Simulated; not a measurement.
# Charge state 0 of B_N in Si3N4 (P6_3/m)

One charge state (0) of a substitutional impurity in Si3N4 (P6_3/m), run in a cell of 126 host atoms with 1 N taken out and 1 B put in.

Main program and level: unnamed code; plane-wave PAW DFT, PBEsol; relaxation and single points of a defect supercell.

### 1. Starting point

The cell holds 126 atoms: 54 Si, 71 N and 1 B. Cell: a = 13.206 Å, b = 13.206 Å, c = 8.731 Å, α = 90.0°, β = 90.0°, γ = 120.0°. It derives from Si3N4 (space group P6_3/m). Nearest the centre at fractional (0.576, 0.453, 0.583): B83 at 0.00 Å, Si101 at 1.74 Å, Si59 at 1.74 Å, Si56 at 1.74 Å, N62 at 2.78 Å, N123 at 2.82 Å, N81 at 2.82 Å, N116 at 2.82 Å.

Known beforehand: the electronic dielectric constant, (4.29, 4.29, 4.37), and the static one, (8.29, 8.29, 8.25), from a response run on this crystal (DFPT, PBEsol) at that run's own cell.

The cell's shortest repeat is 8.7 Å.

### 2. Relaxation, PBEsol

Random displacements of about 0.05 Å break the site symmetry at the start, so that the relaxation can reach a distorted minimum if there is one. Forces are taken at one point at (¼, ¼, ¼).

q0.relax/input.yaml reads:

```yaml
crystal:
  lattice:
    - [11.43668588, 6.60297367, 0.0]
    - [-11.43668588, 6.60297367, 0.0]
    - [0.0, 0.0, 8.73076733]
  atoms:
    - { symbol: Si, position: [0.01950046, 0.80655545, 0.25] }
    - { symbol: Si, position: [0.3528338, 0.47322211, 0.25] }
    - { symbol: Si, position: [0.68616713, 0.13988878, 0.25] }
    - { symbol: Si, position: [0.21294502, 0.01950046, 0.08333333] }
    - { symbol: Si, position: [0.54627835, 0.68616713, 0.08333333] }
    - { symbol: Si, position: [0.87961168, 0.3528338, 0.08333333] }
    - { symbol: Si, position: [0.13988878, 0.45372165, 0.08333333] }
    - { symbol: Si, position: [0.47322211, 0.12038832, 0.08333333] }
    - { symbol: Si, position: [0.80655545, 0.78705498, 0.08333333] }
    - { symbol: Si, position: [0.19344455, 0.21294502, 0.25] }
    - { symbol: Si, position: [0.52677789, 0.87961168, 0.25] }
    - { symbol: Si, position: [0.86011122, 0.54627835, 0.25] }
    - { symbol: Si, position: [0.12038832, 0.6471662, 0.25] }
    - { symbol: Si, position: [0.45372165, 0.31383287, 0.25] }
    - { symbol: Si, position: [0.78705498, 0.98049954, 0.25] }
    - { symbol: Si, position: [0.31383287, 0.86011122, 0.08333333] }
    - { symbol: Si, position: [0.6471662, 0.52677789, 0.08333333] }
    - { symbol: Si, position: [0.98049954, 0.19344455, 0.08333333] }
    - { symbol: "N", position: [0.0, 0.66666667, 0.25] }
    - { symbol: "N", position: [0.33333333, 0.33333333, 0.25] }
    - { symbol: "N", position: [0.66666667, 0.0, 0.25] }
    - { symbol: "N", position: [0.0, 0.33333333, 0.08333333] }
    - { symbol: "N", position: [0.33333333, 0.0, 0.08333333] }
    - { symbol: "N", position: [0.66666667, 0.66666667, 0.08333333] }
    - { symbol: "N", position: [0.21345843, 0.45653274, 0.25] }
    - { symbol: "N", position: [0.54679176, 0.12319941, 0.25] }
    - { symbol: "N", position: [0.8801251, 0.78986608, 0.25] }
    - { symbol: "N", position: [0.09025902, 0.8801251, 0.08333333] }
    - { symbol: "N", position: [0.42359235, 0.54679176, 0.08333333] }
    - { symbol: "N", position: [0.75692569, 0.21345843, 0.08333333] }
    - { symbol: "N", position: [0.12319941, 0.57640765, 0.08333333] }
    - { symbol: "N", position: [0.45653274, 0.24307431, 0.08333333] }
    - { symbol: "N", position: [0.78986608, 0.90974098, 0.08333333] }
    - { symbol: "N", position: [0.21013392, 0.09025902, 0.25] }
    - { symbol: "N", position: [0.54346726, 0.75692569, 0.25] }
    - { symbol: "N", position: [0.87680059, 0.42359235, 0.25] }
    - { symbol: "N", position: [0.1198749, 0.21013392, 0.08333333] }
    - { symbol: "N", position: [0.45320824, 0.87680059, 0.08333333] }
    - { symbol: "N", position: [0.78654157, 0.54346726, 0.08333333] }
    - { symbol: "N", position: [0.24307431, 0.78654157, 0.25] }
    - { symbol: "N", position: [0.57640765, 0.45320824, 0.25] }
    - { symbol: "N", position: [0.90974098, 0.1198749, 0.25] }
    - { symbol: Si, position: [0.01950046, 0.80655545, 0.58333333] }
    - { symbol: Si, position: [0.3528338, 0.47322211, 0.58333333] }
    - { symbol: Si, position: [0.68616713, 0.13988878, 0.58333333] }
    - { symbol: Si, position: [0.21294502, 0.01950046, 0.41666667] }
    - { symbol: Si, position: [0.54627835, 0.68616713, 0.41666667] }
    - { symbol: Si, position: [0.87961168, 0.3528338, 0.41666667] }
    - { symbol: Si, position: [0.13988878, 0.45372165, 0.41666667] }
    - { symbol: Si, position: [0.47322211, 0.12038832, 0.41666667] }
    - { symbol: Si, position: [0.80655545, 0.78705498, 0.41666667] }
    - { symbol: Si, position: [0.19344455, 0.21294502, 0.58333333] }
    - { symbol: Si, position: [0.52677789, 0.87961168, 0.58333333] }
    - { symbol: Si, position: [0.86011122, 0.54627835, 0.58333333] }
    - { symbol: Si, position: [0.12038832, 0.6471662, 0.58333333] }
    - { symbol: Si, position: [0.45372165, 0.31383287, 0.58333333] }
    - { symbol: Si, position: [0.78705498, 0.98049954, 0.58333333] }
    - { symbol: Si, position: [0.31383287, 0.86011122, 0.41666667] }
    - { symbol: Si, position: [0.6471662, 0.52677789, 0.41666667] }
    - { symbol: Si, position: [0.98049954, 0.19344455, 0.41666667] }
    - { symbol: "N", position: [0.0, 0.66666667, 0.58333333] }
    - { symbol: "N", position: [0.33333333, 0.33333333, 0.58333333] }
    - { symbol: "N", position: [0.66666667, 0.0, 0.58333333] }
    - { symbol: "N", position: [0.0, 0.33333333, 0.41666667] }
    - { symbol: "N", position: [0.33333333, 0.0, 0.41666667] }
    - { symbol: "N", position: [0.66666667, 0.66666667, 0.41666667] }
    - { symbol: "N", position: [0.21345843, 0.45653274, 0.58333333] }
    - { symbol: "N", position: [0.54679176, 0.12319941, 0.58333333] }
    - { symbol: "N", position: [0.8801251, 0.78986608, 0.58333333] }
    - { symbol: "N", position: [0.09025902, 0.8801251, 0.41666667] }
    - { symbol: "N", position: [0.42359235, 0.54679176, 0.41666667] }
    - { symbol: "N", position: [0.75692569, 0.21345843, 0.41666667] }
    - { symbol: "N", position: [0.12319941, 0.57640765, 0.41666667] }
    - { symbol: "N", position: [0.45653274, 0.24307431, 0.41666667] }
    - { symbol: "N", position: [0.78986608, 0.90974098, 0.41666667] }
    - { symbol: "N", position: [0.21013392, 0.09025902, 0.58333333] }
    - { symbol: "N", position: [0.54346726, 0.75692569, 0.58333333] }
    - { symbol: "N", position: [0.87680059, 0.42359235, 0.58333333] }
    - { symbol: "N", position: [0.1198749, 0.21013392, 0.41666667] }
    - { symbol: "N", position: [0.45320824, 0.87680059, 0.41666667] }
    - { symbol: "N", position: [0.78654157, 0.54346726, 0.41666667] }
    - { symbol: "N", position: [0.24307431, 0.78654157, 0.58333333] }
    - { symbol: B, position: [0.57640765, 0.45320824, 0.58333333] }
    - { symbol: "N", position: [0.90974098, 0.1198749, 0.58333333] }
    - { symbol: Si, position: [0.01950046, 0.80655545, 0.91666667] }
    - { symbol: Si, position: [0.3528338, 0.47322211, 0.91666667] }
    - { symbol: Si, position: [0.68616713, 0.13988878, 0.91666667] }
    - { symbol: Si, position: [0.21294502, 0.01950046, 0.75] }
    - { symbol: Si, position: [0.54627835, 0.68616713, 0.75] }
    - { symbol: Si, position: [0.87961168, 0.3528338, 0.75] }
    - { symbol: Si, position: [0.13988878, 0.45372165, 0.75] }
    - { symbol: Si, position: [0.47322211, 0.12038832, 0.75] }
    - { symbol: Si, position: [0.80655545, 0.78705498, 0.75] }
    - { symbol: Si, position: [0.19344455, 0.21294502, 0.91666667] }
    - { symbol: Si, position: [0.52677789, 0.87961168, 0.91666667] }
    - { symbol: Si, position: [0.86011122, 0.54627835, 0.91666667] }
    - { symbol: Si, position: [0.12038832, 0.6471662, 0.91666667] }
    - { symbol: Si, position: [0.45372165, 0.31383287, 0.91666667] }
    - { symbol: Si, position: [0.78705498, 0.98049954, 0.91666667] }
    - { symbol: Si, position: [0.31383287, 0.86011122, 0.75] }
    - { symbol: Si, position: [0.6471662, 0.52677789, 0.75] }
    - { symbol: Si, position: [0.98049954, 0.19344455, 0.75] }
    - { symbol: "N", position: [0.0, 0.66666667, 0.91666667] }
    - { symbol: "N", position: [0.33333333, 0.33333333, 0.91666667] }
    - { symbol: "N", position: [0.66666667, 0.0, 0.91666667] }
    - { symbol: "N", position: [0.0, 0.33333333, 0.75] }
    - { symbol: "N", position: [0.33333333, 0.0, 0.75] }
    - { symbol: "N", position: [0.66666667, 0.66666667, 0.75] }
    - { symbol: "N", position: [0.21345843, 0.45653274, 0.91666667] }
    - { symbol: "N", position: [0.54679176, 0.12319941, 0.91666667] }
    - { symbol: "N", position: [0.8801251, 0.78986608, 0.91666667] }
    - { symbol: "N", position: [0.09025902, 0.8801251, 0.75] }
    - { symbol: "N", position: [0.42359235, 0.54679176, 0.75] }
    - { symbol: "N", position: [0.75692569, 0.21345843, 0.75] }
    - { symbol: "N", position: [0.12319941, 0.57640765, 0.75] }
    - { symbol: "N", position: [0.45653274, 0.24307431, 0.75] }
    - { symbol: "N", position: [0.78986608, 0.90974098, 0.75] }
    - { symbol: "N", position: [0.21013392, 0.09025902, 0.91666667] }
    - { symbol: "N", position: [0.54346726, 0.75692569, 0.91666667] }
    - { symbol: "N", position: [0.87680059, 0.42359235, 0.91666667] }
    - { symbol: "N", position: [0.1198749, 0.21013392, 0.75] }
    - { symbol: "N", position: [0.45320824, 0.87680059, 0.75] }
    - { symbol: "N", position: [0.78654157, 0.54346726, 0.75] }
    - { symbol: "N", position: [0.24307431, 0.78654157, 0.91666667] }
    - { symbol: "N", position: [0.57640765, 0.45320824, 0.91666667] }
    - { symbol: "N", position: [0.90974098, 0.1198749, 0.91666667] }
  host:
    repeats: [1, 1, 3]
    atoms:
      - { symbol: Si, position: [0.01950046, 0.80655545, 0.75] }
      - { symbol: Si, position: [0.3528338, 0.47322211, 0.75] }
      # ... 40 more atoms of the perfect host
basis:
  ecutwfc: 420
  xc_grid: 2
hamiltonian:
  xc: pbesol
  pseudopotentials: { kind: paw, paw: { folder: soft_1 }, xc_functional: pbe }
kpoints:
  mp_grid: { grid: [1, 1, 1], shift: [0.25, 0.25, 0.25] }
scf:
  occupations: { method: fixed }
  max_iter: 80
output:
  forces: true
  charged_corrections:
    epsilon: [4.29, 4.29, 4.37]
    static_epsilon: [8.29, 8.29, 8.25]
    defect_position: [0.576408, 0.453208, 0.583333]
relax:
  f_tol: 0.02
  max_steps: 80
  random_displacement: { amplitude: 0.05, seed: 8598 }
checkpoint:
  write: "../q0.relax.run"
  compress: false
  write_wavefunctions: true
  write_every: 100000
```

Launch:

```console
> dft run input.yaml --threads 4 --pin off --max-ram 15073MiB --backend cpu --events-out ev --progress --plain --runs-dir out
```

Numbers of over 12 decimals in the logs are rounded to 6 here.

The log of the run:

```text
[... repeated set-up lines and file paths are left out, and long positions are rounded to six places ...]
Engine: dft, aarch64-unknown-linux-gnu
Pseudopotentials: kind: paw
Pseudopotential: Si, paw, valence charge 4, recommended cutoff 420 eV (normal), soft_1/Si.paw
Pseudopotential: N, paw, valence charge 5, recommended cutoff 420 eV (normal), soft_1/N.paw
Pseudopotential: B, paw, valence charge 3, recommended cutoff 420 eV (normal), soft_1/B.paw
Functional definition: PBEsol
  exchange = pbesol_x
  correlation = pbesol_c
Crystal: 126 atoms, lattice volume = 1318.628 Å³
Basis set: ecut = 420 eV, 25805 PW (Γ), exchange–correlation on 180×180×120 points (8 copies of the dense FFT grid, shifted against one another)
Bands: 413, of which v1, the nominal top of the filled ones, is band 287 counted from 1 (286 counted from 0)
Symmetry: 1 space group operations
k-points: 1
Non-local potential: Si, projectors of the file, l = 0: 2, l = 1: 2, l = 2: 1
Non-local potential: N, projectors of the file, l = 0: 2, l = 1: 2, l = 2: 1
Non-local potential: B, projectors of the file, l = 0: 2, l = 1: 2, l = 2: 1
PAW form: soft (Blöchl's): semilocal exchange-correlation on the pseudo side does not see the compensation charge
PAW frozen core: Si, regenerated for the run's functional, and the local potential with it (the file was generated under x = pbe(κ = 0.804, μ = 0.219515), c = pbe(β = 0.066725))
PAW frozen core: N, regenerated for the run's functional, and the local potential with it (the file was generated under x = pbe(κ = 0.804, μ = 0.219515), c = pbe(β = 0.066725))
PAW frozen core: B, regenerated for the run's functional, and the local potential with it (the file was generated under x = pbe(κ = 0.804, μ = 0.219515), c = pbe(β = 0.066725))
PAW one-centre angular grid: Si, 110 points (default); XC on 64 Gauss nodes
PAW one-centre angular grid: N, 110 points (default); XC on 64 Gauss nodes
PAW one-centre angular grid: B, 110 points (default); XC on 64 Gauss nodes
Initial density: superposition of atomic densities (chi_scale 0.1, normalization cell, long waves kept (reshape's long-wave potential 0.29 eV rms))
Initial wavefunctions: pseudopotential atomic-orbital guess
Functional: x = pbesol(κ = 0.804, μ = 0.123457), c = pbesol(β = 0.046)
SCF iter   1: F=—  HF=-60826.003654 eV  |F-HF|=—  |Δ(HF+E_count)|=         —  Δρ=1.47e-1  dr2=3.28e2  ethr=3.10e-3  ⟨swp⟩=7.0  Hψ=1640  notcnv=0  defer=124
preconditioner: auto → Resta (q_TF=auto, 2.375 Å⁻¹)  ε∞=3.6  [insulator: Δε(μ)=0.114 eV  Ē_g=15.296 eV  n_scr=282 (ndim 8)  ℏωp=24.5 eV  f_vac=0.009  ε∞_Penn≈3.6]
SCF iter   2: F=—  HF=-60732.168952 eV  |F-HF|=—  |Δ(HF+E_count)|=    9.38e1  Δρ=4.96e-2  dr2=2.12e1  ethr=3.10e-3  ⟨swp⟩=4.0  Hψ=936  notcnv=0  defer=122
SCF iter   3: F=—  HF=-60727.919532 eV  |F-HF|=—  |Δ(HF+E_count)|=    4.25e0  Δρ=2.46e-2  dr2=4.41e0  ethr=3.10e-3  ⟨swp⟩=3.0  Hψ=645  notcnv=0  defer=122
SCF iter   4: F=—  HF=-60727.319413 eV  |F-HF|=—  |Δ(HF+E_count)|=   6.00e-1  Δρ=6.63e-3  dr2=6.64e-1  ethr=7.67e-4  ⟨swp⟩=2.0  Hψ=510  notcnv=0  defer=123
SCF iter   5: F=—  HF=-60727.202372 eV  |F-HF|=—  |Δ(HF+E_count)|=   1.17e-1  Δρ=1.53e-3  dr2=3.55e-2  ethr=1.16e-4  ⟨swp⟩=3.0  Hψ=548  notcnv=0  defer=124
SCF iter   6: F=—  HF=-60727.224980 eV  |F-HF|=—  |Δ(HF+E_count)|=   2.26e-2  Δρ=7.00e-4  dr2=9.04e-3  ethr=6.18e-6  ⟨swp⟩=3.0  Hψ=582  notcnv=0  defer=124
SCF iter   7: F=—  HF=-60727.228422 eV  |F-HF|=—  |Δ(HF+E_count)|=   3.44e-3  Δρ=1.83e-4  dr2=6.70e-4  ethr=1.58e-6  ⟨swp⟩=2.0  Hψ=631  notcnv=0  defer=124
SCF iter   8: F=—  HF=-60727.229473 eV  |F-HF|=—  |Δ(HF+E_count)|=   1.05e-3  Δρ=1.45e-4  dr2=3.05e-4  ethr=1.17e-7  ⟨swp⟩=2.0  Hψ=579  notcnv=0  defer=124
SCF iter   9: F=—  HF=-60727.229544 eV  |F-HF|=—  |Δ(HF+E_count)|=   7.07e-5  Δρ=3.36e-5  dr2=1.60e-5  ethr=5.31e-8  ⟨swp⟩=2.0  Hψ=556  notcnv=0  defer=124
SCF iter  10: F=-60727.229558 eV  HF=-60727.229558 eV  |F-HF|=2.62e-7  |Δ(HF+E_count)|=   1.39e-5  Δρ=1.25e-5  dr2=2.03e-6  ethr=1.74e-9  ⟨swp⟩=4.0  Hψ=1215  notcnv=0
SCF 1 converged in 10 iterations: F = -60727.229558 eV  dr2 = 2.03e-6
  greatest PAW one-centre occupation: 0.797 electrons in one spin orbital (limit 2), on the N atom at site 107 (counted from 0), in its partial waves of l = 0
relax step   1: F+E_penalty+E_count = -60727.22955811 eV  Δ(F+E_penalty+E_count) = +0.000e0 eV  max|allowed force component| = 5.830e0 eV/Å  Δτ_max = 0.0000 Å  (10 SCF iters, dr2 threshold 1.00e-5 eV, accepted)
[... the SCF cycles and remarks between the steps are left out from here to the last step ...]
relax step   2: F+E_penalty+E_count = -60731.20916143 eV  Δ(F+E_penalty+E_count) = -3.980e0 eV  max|allowed force component| = 2.811e0 eV/Å  Δτ_max = 0.0903 Å  (6 SCF iters, dr2 threshold 1.00e-4 eV, accepted)
relax step   3: F+E_penalty+E_count = -60733.25698082 eV  Δ(F+E_penalty+E_count) = -2.048e0 eV  max|allowed force component| = 3.708e-1 eV/Å  Δτ_max = 0.1189 Å  (6 SCF iters, dr2 threshold 1.00e-4 eV, accepted)
relax step   4: F+E_penalty+E_count = -60733.27996637 eV  Δ(F+E_penalty+E_count) = -2.299e-2 eV  max|allowed force component| = 1.986e-1 eV/Å  Δτ_max = 0.0512 Å  (6 SCF iters, dr2 threshold 8.59e-6 eV, accepted)
relax step   5: F+E_penalty+E_count = -60733.29397747 eV  Δ(F+E_penalty+E_count) = -1.401e-2 eV  max|allowed force component| = 7.093e-2 eV/Å  Δτ_max = 0.0375 Å  (5 SCF iters, dr2 threshold 2.46e-6 eV, accepted)
relax step   6: F+E_penalty+E_count = -60733.29487909 eV  Δ(F+E_penalty+E_count) = -9.016e-4 eV  max|allowed force component| = 1.591e-2 eV/Å  Δτ_max = 0.0049 Å  (5 SCF iters, dr2 threshold 6.42e-7 eV, accepted)
iter 1 solved again at ethr=4.01e-11 eV; its pass at ethr=3.10e-3 eV (dr2=2.30e-7 eV) is discarded
SCF iter   1: F=—  HF=-60733.295215 eV  |F-HF|=—  |Δ(HF+E_count)|=         —  Δρ=3.77e-6  dr2=2.31e-7  ethr=4.01e-11  ⟨swp⟩=1.0  Hψ=922  notcnv=0  defer=122
SCF iter   2: F=—  HF=-60733.294879 eV  |F-HF|=—  |Δ(HF+E_count)|=   3.35e-4  Δρ=2.09e-6  dr2=8.54e-8  ethr=1.74e-11  ⟨swp⟩=3.0  Hψ=1391  notcnv=0
SCF iter   3: F=-60733.294879 eV  HF=-60733.294879 eV  |F-HF|=6.96e-9  |Δ(HF+E_count)|=   2.79e-8  Δρ=1.09e-6  dr2=2.34e-8  ethr=1.49e-11  ⟨swp⟩=2.0  Hψ=1087  notcnv=0
SCF 7 converged in 3 iterations: F = -60733.294879 eV  dr2 = 2.34e-8
relax step   7: F+E_penalty+E_count = -60733.29487915 eV  Δ(F+E_penalty+E_count) = -6.224e-8 eV  max|allowed force component| = 1.590e-2 eV/Å  Δτ_max = 0.0000 Å  (3 SCF iters, accepted)
NSCF: frozen V_eff on 1 k-points
the band table was solved once a step of the walk had ended and its energy, with any forces and stress, was formed, with the checks that follow a solve (2200 applications of the Hamiltonian). They found nothing against the state; [...]
SCF converged after 3 iterations
Free energy (F): -60733.294879 eV
Harris-Foulkes:  -60733.294879 eV  (|F-HF|=6.96e-9)
Internal energy: -60733.294879 eV  (E = F + TS)
E sigma→0 (E₀):  -60733.294879 eV
Fermi energy:    8.034484 eV
--- Per-component energies (eV) ---
  E_band       = 492.463882
  E_kinetic    = 11879.143950
  E_local      = -18213.961084  (includes V_loc(G=0)·N_el)
  E_nonlocal   = 3651.695327
  E_hartree    = 6427.989157
  E_xc         = -7350.909511
  E_vxc        = -8099.091546  (∫ρ·V_xc dr)
  E_paw        = -35747.934367  (= ΣΔE_a)
  E_vpaw       = -1581.360322  (= ΣTr[D̂ρ^β])
  E_aug_tail   = 0.063748  (compensation charges beyond the density's cutoff)
  E_ewald      = -21383.096105
  E_core_change = 3.714005  (= ΣΔE_core)
  E_smearing   = -0.000000  (= −TS)
  E_closure    = -0.000000  (closes the sum)
  Σ components = -60733.294879   (vs F -60733.294879, Δ=0.00e0)
--- Forces (eV/Å), atoms counted from 1 ---
  atom   1  Si    -0.00468294     0.00558899     0.00003860
  atom   2  Si     0.00487230    -0.00249558    -0.00370836
  [... 53 atoms left out ...]
  atom  56  Si    -0.00700877     0.00112577     0.00191093
  [... 2 atoms left out ...]
  atom  59  Si     0.00613785     0.00561748     0.00102868
  [... 2 atoms left out ...]
  atom  62  N     -0.00800470    -0.01589560     0.00006837
  [... 11 atoms left out ...]
  atom  74  N      0.00648258     0.00134754     0.00370020
  [... 6 atoms left out ...]
  atom  81  N     -0.00372430    -0.00392734     0.00258228
  [... 1 atom left out ...]
  atom  83  B      0.00447103    -0.00859731    -0.00146847
  [... 17 atoms left out ...]
  atom 101  Si     0.00726517     0.00230691    -0.00087718
  [... 6 atoms left out ...]
  atom 108  N     -0.00607846     0.00131944     0.00786273
  [... 7 atoms left out ...]
  atom 116  N      0.00470874     0.00321703    -0.00580504
  [... 6 atoms left out ...]
  atom 123  N     -0.00172899    -0.00220126    -0.00115868
  [... 3 atoms left out ...]
  max |Σ_I F_I| component: 4.06e-5 eV/Å
--- Band table (eV) ---
  k-point 0: bands = ["-9.8436", "-9.6955", "-9.6273", "-9.2100", [... 405 left out ...] "17.1397", "17.1605", "17.1852", "17.2019"]
--- Relaxed structure (7 steps of the walk, 7 accepted, 0 SCFs on fresh bases) ---
  F+E_penalty+E_count = -60733.29487915 eV   max|allowed force component| = 1.590e-2 eV/Å
  atoms:
    - { symbol: Si, position: [0.020596, 0.806769, 0.249028] }
    - { symbol: Si, position: [0.353939, 0.472025, 0.249391] }
    [... 53 atoms left out ...]
    - { symbol: Si, position: [0.437227, 0.301061, 0.582686] }
    [... 2 atoms left out ...]
    - { symbol: Si, position: [0.651260, 0.532355, 0.405279] }
    [... 2 atoms left out ...]
    - { symbol: N, position: [0.322176, 0.327657, 0.582695] }
    [... 11 atoms left out ...]
    - { symbol: N, position: [0.449851, 0.236134, 0.413869] }
    [... 6 atoms left out ...]
    - { symbol: N, position: [0.789575, 0.545649, 0.413782] }
    [... 1 atom left out ...]
    - { symbol: B, position: [0.568800, 0.453702, 0.582692] }
    [... 17 atoms left out ...]
    - { symbol: Si, position: [0.651266, 0.532363, 0.760085] }
    [... 6 atoms left out ...]
    - { symbol: N, position: [0.669368, 0.672022, 0.756144] }
    [... 7 atoms left out ...]
    - { symbol: N, position: [0.449775, 0.236083, 0.751503] }
    [... 6 atoms left out ...]
    - { symbol: N, position: [0.789586, 0.545691, 0.751578] }
    [... 3 atoms left out ...]
```

It took 3.6 min on 4 threads of Arm Neoverse V1, shared host; peak memory 3.1 GiB.

The steps of the relaxation:

```csv
step,energy less that of the first step (eV),largest force component (eV/Å)
1,0.0000,5.8297
2,-3.9796,2.8109
3,-6.0274,0.3708
4,-6.0504,0.1986
5,-6.0644,0.0709
6,-6.0653,0.0159
7,-6.0653,0.0159
```

The atoms that moved most (Å, from the sites as typed, ahead of the random displacement, the mean shift of all atoms taken out):

```csv
atom,dx,dy,dz,length
Si56,-0.045,-0.192,0.000,0.197
N62,-0.065,-0.110,0.000,0.127
Si101,-0.019,0.066,0.094,0.116
Si59,-0.019,0.066,-0.094,0.116
B83,-0.095,-0.045,0.000,0.105
Si52,-0.028,-0.092,0.000,0.096
N116,0.000,-0.089,0.019,0.091
N74,0.001,-0.088,-0.019,0.090
```

The largest force component ends at 0.0159 eV/Å, within the tolerance of 0.02 eV/Å. The energy fell by 6.07 eV, counted from the randomly displaced start.

Neighbours of B83 at the end:

```csv
atom,distance (Å)
Si101,1.879
Si59,1.880
Si56,1.892
N62,2.821
N74,2.895
N116,2.896
N108,2.922
N66,2.923
N123,2.934
N81,2.934
N125,2.962
N41,2.962
```

(Continued in part 2 of 2.)

[Logs are printed without paths, hosts, clocks, repeated set-up lines and the standing remarks that a program may print on its own settings, such as how far it seeks lower states.]

[Hosts, paths, dates, database ids (printed as entryN), source tags and the programs' standing remarks are cut or masked in the printed files.]

[A defect's name tells the site on which it was built; relaxed atoms can leave that site.]

[For some hosts the program warned that the k-mesh of the response run may be too coarse for force constants and the static dielectric constant; such warnings are not shown here.]
